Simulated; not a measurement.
# LiF (Fm-3m): V_F, q = 0, part 3 of 3

Wanted: the geometry of V_F at charge 0 in LiF (Fm-3m), and the states that it brings. We take a cell of 54 host atoms with 1 F taken out.

Plane-wave PAW DFT, PBEsol and HSE06; relaxation and single points of a defect supercell.

So far. Step 3 (Relaxation, HSE06): The largest force component ends at 0.0231 eV/Å, within the tolerance of 0.03 eV/Å. Step 4 (Levels and charges at this geometry): Under HSE06 at the zone centre alone, the highest filled state is spin up, spread over 9 of 53 atoms, and the lowest empty one, 2.53 eV above it, is spin down, spread over 11 of 53 atoms.

**4. Levels and charges at this geometry (continued)**

Level of this step: plane-wave PAW DFT, HSE06; single point of a supercell; PAW set soft_1.

Electrostatic potential energy in the ac plane at fractional y = 0.500, through the centre, with atoms of F within 0.45 Å of it. With pseudopotentials it is smooth inside the atoms' cores, unlike the true potential.

Ten even steps from '_' (-39 eV) to '@' (9 eV), each cell a mean:
```
@@@@@@@@@@@@@@@@@@@@@@@@@@@@@@@@@@@@@@@@@@@@@@@@
@@@@##**%%@@@@@@@@@@##**%%@@@@@@@@@@##**%%@@@@@@
@@@@==..::##@@@@@@@@==..::##@@@@@@@@==..--##@@@@
@@@@==____--%%@@@@@@==____::%%@@@@@@++____--%%@@
@@@@%%::__..##@@@@@@%%::__..**@@@@@@%%::__..**@@
@@@@@@%%++==%%@@@@@@@@%%++==##@@@@@@@@%%++==##@@
@@@@@@@@@@@@@@@@@@@@@@@@@@@@@@@@@@@@@@@@@@@@@@@@
@@@@@@@@@@@@@@@@@@@@@@@@@@@@@@@@@@@@@@@@@@@@@@@@
@@@@@@@@@@@@@@@@@@@@@@@@@@@@@@@@@@@@@@@@@@@@@@@@
@@@@####%%@@@@@@@@@@@@@@@@@@@@@@@@@@%%##%%@@@@@@
@@@@==..::##@@@@@@@@@@@@@@@@@@@@@@@@==..::##@@@@
@@@@==____--%%@@@@@@@@@@@@@@@@@@@@@@++____::%%@@
@@@@%%::__..##@@@@@@@@@@@@@@@@@@@@@@%%::__..**@@
@@@@@@%%====##@@@@@@@@@@@@@@@@@@@@@@@@%%====##@@
@@@@@@@@@@@@@@@@@@@@@@@@@@@@@@@@@@@@@@@@@@@@@@@@
@@@@@@@@@@@@@@@@@@@@@@@@@@@@@@@@@@@@@@@@@@@@@@@@
@@@@@@@@@@@@@@@@@@@@@@@@@@@@@@@@@@@@@@@@@@@@@@@@
@@@@####%%@@@@@@@@@@####%%@@@@@@@@@@%%##%%@@@@@@
@@@@==..::##@@@@@@@@==..--##@@@@@@@@==..--##@@@@
@@@@++____::%%@@@@@@==____::%%@@@@@@++____::%%@@
@@@@%%--__..**@@@@@@%%::__..##@@@@@@%%::__..**@@
@@@@@@%%====##@@@@@@@@%%====##@@@@@@@@%%====##@@
@@@@@@@@@@@@@@@@@@@@@@@@@@@@@@@@@@@@@@@@@@@@@@@@
@@@@@@@@@@@@@@@@@@@@@@@@@@@@@@@@@@@@@@@@@@@@@@@@
```
Columns run along a (8.5 Å; values clipped at the 3rd and 97th percentile), rows up along c (8.5 Å). Atoms in or near the plane, at fractional coordinates: F at (0.17, 0.17), F at (0.17, 0.50), F at (0.17, 0.83), F at (0.50, 0.17), F at (0.50, 0.83), F at (0.83, 0.17), F at (0.83, 0.50), F at (0.83, 0.83).

**5. Single point on the relaxed structure**

Exact exchange opens the gap and lessens the self-interaction that spreads bound carriers; this run is a single point that starts from the saved hybrid relaxation.

The sampling is now one point at (¼, ¼, ¼).

File q0_M1.hybq/input.yaml:

```yaml
crystal:
  checkpoint: "../q0_M1.hrelax.run"
  host: checkpoint
basis:
  ecutwfc: 420
  xc_grid: 2
hamiltonian:
  xc: hse06
  pseudopotentials: { kind: paw, paw: { folder: soft_1 } }
kpoints:
  mp_grid: { grid: [1, 1, 1], shift: [0.25, 0.25, 0.25] }
magnetization:
  spin_polarized: true
  initial_magnetization: 1
  spin_locking: { lock_magnetization: hard }
scf:
  occupations: { method: fixed }
  max_iter: 60
output:
  forces: true
  charged_corrections:
    epsilon: 2.09
    static_epsilon: 9.46
    defect_position: [0.5, 0.5, 0.5]
  eigenvalues: true
checkpoint:
  read: "../q0_M1.hrelax.run"
  write: "../q0_M1.hybq.run"
  compress: false
  write_wavefunctions: false
  write_every: 100000
```

Run with:

```console
dft run input.yaml --threads 8 --pin off --max-ram 18841MiB --backend cpu --events-out ev --progress --plain --runs-dir out
```

Numbers of over 12 decimals in the logs are rounded to 6 here.

The program printed:

```text
[...]
Warning: kpoints.mp_grid.shift: disabling space-group detection — at a shift other than 0 and half a step a hybrid functional's run that is held to the crystal's symmetry can end above its lowest state, and by default nothing tells of it, so the full k-mesh [...]
[...]
Crystal: 53 atoms, lattice volume = 434.138 Å³
Basis set: ecut = 420 eV, 8441 PW (Γ), exchange–correlation on 120×120×120 points (8 copies of the dense FFT grid, shifted against one another)
Bands: 185, of which v1, the nominal top of the filled ones, is band 132 counted from 1 (131 counted from 0)
Symmetry: 1 space group operations
k-points: 1
[...]
Frozen-core exchange: fock
[...]
SCF iter   5: F=-26622.599856 eV  HF=-26622.599855 eV  |F-HF|=5.03e-7  |Δ(HF+E_count)|=   6.90e-5  Δρ=4.19e-5 (↑4.19e-5 ↓3.94e-5)  dr2=5.54e-6  dr2_m=3.32e-6  M=1.000 μB ∫|m|=1.017 μB  ethr=6.25e-8  ⟨swp⟩=3.0  Hψ=860  notcnv=0
[...]
E sigma→0 (E₀):  -26622.602334 eV
Fermi energy:    6.189897 (↑ 6.189897, ↓ -0.862936) eV
[...]
--- Forces (eV/Å), atoms counted from 1 ---
  atom   1  Li    -0.00361887    -0.00079290    -0.00209288
  atom   2  F     -0.00491336    -0.00348833     0.00589971
  [... 7 atoms left out ...]
  atom  10  F     -0.00241188     0.00062148    -0.00383979
  [... 1 atom left out ...]
  atom  12  F      0.00655571    -0.00028654    -0.00425095
  [... 15 atoms left out ...]
  atom  28  Li     0.00126860    -0.00557362    -0.00100136
  atom  29  F     -0.00160918    -0.00120576    -0.00581441
  [... 2 atoms left out ...]
  atom  32  Li     0.00139025     0.00361362     0.00111371
  atom  33  F      0.00118295     0.00007567    -0.00002702
  atom  34  Li    -0.00161593     0.00222351    -0.00021964
  [... 9 atoms left out ...]
  atom  44  Li    -0.00569953    -0.00311651     0.00078657
  [... 1 atom left out ...]
  atom  46  Li     0.00570989     0.00241492     0.00266602
  [... 3 atoms left out ...]
  atom  50  Li     0.00943865    -0.00057687     0.00218326
  [... 3 atoms left out ...]
  max |Σ_I F_I| component: 1.47e-5 eV/Å
--- Band table (eV) ---
[...]
[key lines of the parts left out:]
Magnetization: 1.0000 μB (132.0000 up, 131.0000 down)
Free energy (F): -26622.602334 eV
```

Run time: 66 s. Hardware: 8 threads of Arm Neoverse V2, shared host; peak memory 1.9 GiB.

Under HSE06 at one point at (¼, ¼, ¼) the largest force component on this structure is 0.01 eV/Å. Filled and empty levels lie 2.57 eV apart, against 1.76 eV under PBEsol at the same k-points.

The largest moments in the atoms' spheres: Li44 0.02, Li46 0.02, Li50 0.02, Li28 0.02, Li34 0.02, Li32 0.02 μB.

From the caveats of place-levels on the HSE06 run of this state at one point at (¼, ¼, ¼), each cut to its opening words:

- charge 0 (1 μB): its alignment with the host at atomic sites is doubtful: the cell is too small to show whether the defect's potential has decayed: take a larger one
- charge 0 (1 μB): flagged: stability check not made

**6. What came out**

* charge: 0
* total moment: 1.00 μB, locked in the input
* energy gained in the first finished relaxation of this state as set up: 0.36 eV, from the randomly displaced start
* largest displacement from the ideal sites (PBEsol): 0.05 Å
* atoms nearest to the centre (PBEsol): Li 2.04, Li 2.05, Li 2.05, Li 2.05, Li 2.05, Li 2.05 Å
* highest filled state at the first k-point: spin up, spread over 9 of 53 atoms
* lowest empty state at the first k-point: 2.53 eV above it, spin down, spread over 11 of 53 atoms
* largest moment in an atom's sphere: 0.02 μB on Li44, 2.0 Å from the centre; 5 others come within a tenth of that
* largest contact hyperfine coupling: 152 MHz (19F, F39)
* largest moment in an atom's sphere: 0.02 μB on Li44, 2.0 Å from the centre; 5 others come within a tenth of that

At charge 0 the cell relaxes by 0.36 eV from its start (a figure that depends in part on that start) in its first finished relaxation; after the last one (PBEsol) atoms stand up to 0.05 Å from the ideal sites; at the first k-point the highest filled state is spread over 9 of 53 atoms and the lowest empty one lies 2.53 eV above it. place-levels (HSE06) holds charge 0 at 1 μB, and puts (+1/0) at 7.62 eV and (0/−1) at 9.15 eV above the valence top, with a gap of 11.55 eV. The energy fell by 0.357 eV from the randomly displaced start; against the sites as typed, Li32 ends farthest off, by 0.05 Å, once the mean shift is taken out. The forces under HSE06 were under the tolerance (0.03 eV/Å) from the start, so no atom moved. Limits: one k-point off the zone centre stands for the whole zone; the images are only 8.5 Å apart.

[Logs are printed without paths, hosts, clocks, repeated set-up lines and the standing remarks that a program may print on its own settings, such as how far it seeks lower states.]

[Hosts, paths, dates, database ids (printed as entryN), source tags and the programs' standing remarks are cut or masked in the printed files.]

[A defect's name tells the site on which it was built; relaxed atoms can leave that site.]

[For some hosts the program warned that the k-mesh of the response run may be too coarse for force constants and the static dielectric constant; such warnings are not shown here.]
